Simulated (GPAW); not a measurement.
# Cost against accuracy in the optics of CaCu2S2, part 2 of 2

Settings are changed, step by step, from a base run on CaCu2S2.

GPAW 26.7.0; DFT, PBE, plane-wave PAW (GPAW data sets), scalar-relativistic, RPA, optical limit.

So far, electronic dielectric constant ε∞, mean over x, y and z (by symmetry where fewer were run): step 4 (dielectric function, RPA) 8.03.

## Step 8: Scissors of 1.6 eV

df.py reads:

```python
from gpaw.response.df import DielectricFunction

df = DielectricFunction('full.gpw', frequencies={'type': 'nonlinear', 'domega0': 0.03, 'omega2': 8},
                        ecut=50,
                        eta=0.15,
                        nbands=85,
                        eshift=1.6,
                        txt='df.txt')
for direction in ['x', 'z']:
    df.get_dielectric_function(xc='RPA', direction=direction, filename=f'df_{direction}.csv')
```

Run with:

```sh
$ OMP_NUM_THREADS=1 python df.py
```

Numbers of over 12 decimals in the logs are rounded to 6 here.

The program printed:

```text
Using integrator: PointIntegrator
NonLinearFrequencyDescriptor(from 0.000 to 81.130 eV, 521 points)
Nonperiodic BCs:  [False False False]
Using integrator: PointIntegrator
NonLinearFrequencyDescriptor(from 0.000 to 81.130 eV, 521 points)
Nonperiodic BCs:  [False False False]

Calculating chi0 body with:
    Ground state adapter containing:
    Number of spins: 1
    Number of kpoints: 405
    Number of irreducible kpoints: 50
    Number of completely occupied states: 22
    Number of partially occupied states: 22

    Linear response parametrization:
    q_c: [0.0, 0.0, 0.0]
[...]
Calculating chi0 optical extensions with:
    Ground state adapter containing:
    Number of spins: 1
    Number of kpoints: 405
    Number of irreducible kpoints: 50
    Number of completely occupied states: 22
    Number of partially occupied states: 22

    Linear response parametrization:
    Number of frequency points: 521
    Planewave cutoff: 50.0
    Number of bands: 85
    Number of planewaves: 67
    Broadening (eta): 0.15
Integrating chi0 head and wings.

Symmetries of q_c:
    Direct symmetries (Uq -> q): 12
    Indirect symmetries (TUq -> q): 0
In total 12 allowed symmetries.

50 groups of equivalent kpoints. 87.654321% reduction.

Integral kind: spectral function wings
```

Wall time 44 s (1 thread of Arm Neoverse V2, shared host); peak memory 0.39 GiB.

This step gave:

```
electronic dielectric constant ε∞, mean over x, y and z (by symmetry where fewer were run) : 6.144
main peak of Im epsilon, first axis                                                        : 5.212 eV
```

The runs together, line E ∥ x. Im ε, E ∥ x against photon energy; read off at these points:

```
photon energy (eV)  base run  scissors of 1.6 eV
              0.00         0                   0
              0.50     0.126              0.0239
              1.00     0.858              0.0520
              1.50     0.944              0.0916
              2.00      2.18               0.168
              2.50      4.53               0.572
              3.00      6.59               0.777
              3.50      8.02                1.94
              3.59      8.61                2.17
              4.00      6.66                3.60
              4.50      6.47                6.69
              5.00      5.51                7.48
              5.22      4.73                8.66
              5.50      4.72                7.17
              6.00      5.67                6.52
              6.50      6.63                5.95
              6.93      6.74                4.62
              7.00      6.74                4.65
              7.50      5.07                5.55
              8.00      5.37                6.52
              8.50      4.79                6.78
              9.00      4.48                5.35
              9.50      2.99                5.47
             10.00      2.18                4.98
             10.50      1.97                4.66
             11.00      1.65                3.33
             11.50      1.69                2.31
             12.00      1.64                2.02
             12.50      1.49                1.77
             13.00      1.28                1.71
             13.50      1.07                1.66
```

ε∞ goes from 8.03 to 6.14, at about the same cost with the bands' step included (this step alone took 44 s, against 44 s).

## Step 9: Scissors of 2 eV

df.py, as its differences from that of step 8:

```diff
@@ -6,3 +6,3 @@
                         nbands=85,
-                        eshift=1.6,
+                        eshift=2.0,
                         txt='df.txt')
```

Run with:

```sh
$ OMP_NUM_THREADS=1 python df.py
```

The program printed:

```text
Using integrator: PointIntegrator
NonLinearFrequencyDescriptor(from 0.000 to 81.130 eV, 521 points)
Nonperiodic BCs:  [False False False]
Using integrator: PointIntegrator
NonLinearFrequencyDescriptor(from 0.000 to 81.130 eV, 521 points)
Nonperiodic BCs:  [False False False]

Calculating chi0 body with:
    Ground state adapter containing:
    Number of spins: 1
    Number of kpoints: 405
    Number of irreducible kpoints: 50
    Number of completely occupied states: 22
    Number of partially occupied states: 22

    Linear response parametrization:
    q_c: [0.0, 0.0, 0.0]
[...]
Calculating chi0 optical extensions with:
    Ground state adapter containing:
    Number of spins: 1
    Number of kpoints: 405
    Number of irreducible kpoints: 50
    Number of completely occupied states: 22
    Number of partially occupied states: 22

    Linear response parametrization:
    Number of frequency points: 521
    Planewave cutoff: 50.0
    Number of bands: 85
    Number of planewaves: 67
    Broadening (eta): 0.15
Integrating chi0 head and wings.

Symmetries of q_c:
    Direct symmetries (Uq -> q): 12
    Indirect symmetries (TUq -> q): 0
In total 12 allowed symmetries.

50 groups of equivalent kpoints. 87.654321% reduction.

Integral kind: spectral function wings
```

The job ended after 44 s (1 thread; peak memory 0.39 GiB).

Numbers from this step:

```
electronic dielectric constant ε∞, mean over x, y and z (by symmetry where fewer were run) : 5.844
main peak of Im epsilon, first axis                                                        : 5.613 eV
```

The runs together, line E ∥ x. The Im ε, E ∥ x by photon energy; read off at these points:

| photon energy (eV) | base run | scissors of 2 eV |
| --- | --- | --- |
| 0.000 | 0 | 0 |
| 0.250 | 0.0543 | 0.00920 |
| 0.500 | 0.126 | 0.0187 |
| 0.750 | 0.273 | 0.0287 |
| 1.000 | 0.858 | 0.0398 |
| 1.250 | 0.773 | 0.0523 |
| 1.500 | 0.944 | 0.0671 |
| 1.750 | 2.16 | 0.0853 |
| 2.000 | 2.18 | 0.109 |
| 2.250 | 2.90 | 0.143 |
| 2.500 | 4.53 | 0.201 |
| 2.750 | 5.90 | 0.338 |
| 3.000 | 6.59 | 0.911 |
| 3.250 | 7.01 | 0.825 |
| 3.500 | 8.02 | 0.990 |
| 3.594 | 8.62 | 1.43 |
| 3.750 | 7.94 | 2.18 |
| 4.000 | 6.66 | 2.21 |
| 4.250 | 6.62 | 2.94 |
| 4.500 | 6.47 | 4.57 |
| 4.750 | 6.39 | 5.95 |
| 5.000 | 5.51 | 6.65 |
| 5.250 | 4.68 | 7.06 |
| 5.500 | 4.72 | 8.08 |
| 5.615 | 4.77 | 8.67 |
| 5.750 | 5.15 | 8.00 |
| 6.000 | 5.67 | 6.73 |
| 6.250 | 6.16 | 6.67 |
| 6.500 | 6.63 | 6.51 |
| 6.750 | 6.69 | 6.43 |
| 6.930 | 6.74 | 5.84 |
| 7.000 | 6.74 | 5.54 |
| 7.250 | 6.15 | 4.71 |
| 7.500 | 5.07 | 4.74 |
| 7.750 | 5.38 | 5.18 |
| 8.000 | 5.37 | 5.71 |
| 8.250 | 5.11 | 6.21 |
| 8.500 | 4.79 | 6.66 |
| 8.750 | 4.75 | 6.73 |
| 8.895 | 4.62 | 6.79 |
| 9.000 | 4.48 | 6.78 |
| 9.250 | 3.79 | 6.20 |
| 9.500 | 2.99 | 5.13 |
| 9.750 | 2.53 | 5.42 |
| 10.000 | 2.18 | 5.41 |
| 10.250 | 2.05 | 5.16 |
| 10.500 | 1.97 | 4.85 |
| 10.750 | 1.85 | 4.81 |
| 11.000 | 1.65 | 4.54 |
| 11.250 | 1.64 | 3.85 |
| 11.500 | 1.69 | 3.05 |
| 11.750 | 1.65 | 2.57 |
| 12.000 | 1.64 | 2.22 |
| 12.250 | 1.59 | 2.09 |
| 12.500 | 1.49 | 2.00 |
| 12.750 | 1.33 | 1.89 |
| 13.000 | 1.28 | 1.68 |
| 13.250 | 1.22 | 1.67 |
| 13.500 | 1.07 | 1.72 |
| 13.750 | 1.05 | 1.68 |

ε∞ goes from 8.03 to 5.84, at about the same cost with the bands' step included (this step alone took 44 s, against 44 s).

## Step 10: Runs side by side

Times include the step that made the bands; memory is that of the last step alone.

Times are for 1 thread of Arm Neoverse V2, shared host. Results by setting:

```csv
no.,run,"electronic dielectric constant ε∞, mean over x, y and z (by symmetry where fewer were run)",time,memory (GiB)
1,"dielectric function, RPA",8.031,5.7 min,0.39
2,scissors of 0.4 eV,7.404,5.7 min,0.39
3,scissors of 0.8 eV,6.904,5.7 min,0.39
4,scissors of 1.2 eV,6.493,5.7 min,0.39
5,scissors of 1.6 eV,6.144,5.7 min,0.39
6,scissors of 2 eV,5.844,5.7 min,0.39
```

## Step 11: Outcome

* electronic dielectric constant ε∞, mean over x, y and z (by symmetry where fewer were run) (RPA): 8.03

**Reading.** ε∞ moves most in “scissors of 2 eV” (-27 %), “scissors of 1.6 eV” (-23 %) and “scissors of 1.2 eV” (-19 %). On the mesh the gap is 1.09 eV and the least direct gap 1.09 eV. Across the runs of step 10 the electronic dielectric constant ε∞, mean over x, y and z (by symmetry where fewer were run) runs from 5.84 (scissors of 2 eV) to 8.03 (dielectric function, RPA). Excitons and phonon-assisted transitions are missing; PBE gaps are as a rule too small, which pulls the onset down and ε∞ up. In this version of GPAW the matrix elements of the optical limit are incomplete, which can lower ε − 1 by up to a tenth where first-row anions or d states rule, and shift it by more in d metals. In the base run the sum runs over mesh points 0.20 Å⁻¹ apart with no interpolation, so peaks are partly noise of the mesh; over so small a direct gap single mesh points weigh heavily, so ε∞, n and their changes from run to run can be far off.

[Machine, clock and banner lines and Python warnings are left out of the logs.]

[Logs are printed without paths, hosts, clocks, repeated set-up lines and the standing remarks that a program may print on its own settings, such as how far it seeks lower states.]

[Hosts, paths, dates, database ids (printed as entryN), source tags and the programs' standing remarks are cut or masked in the printed files.]
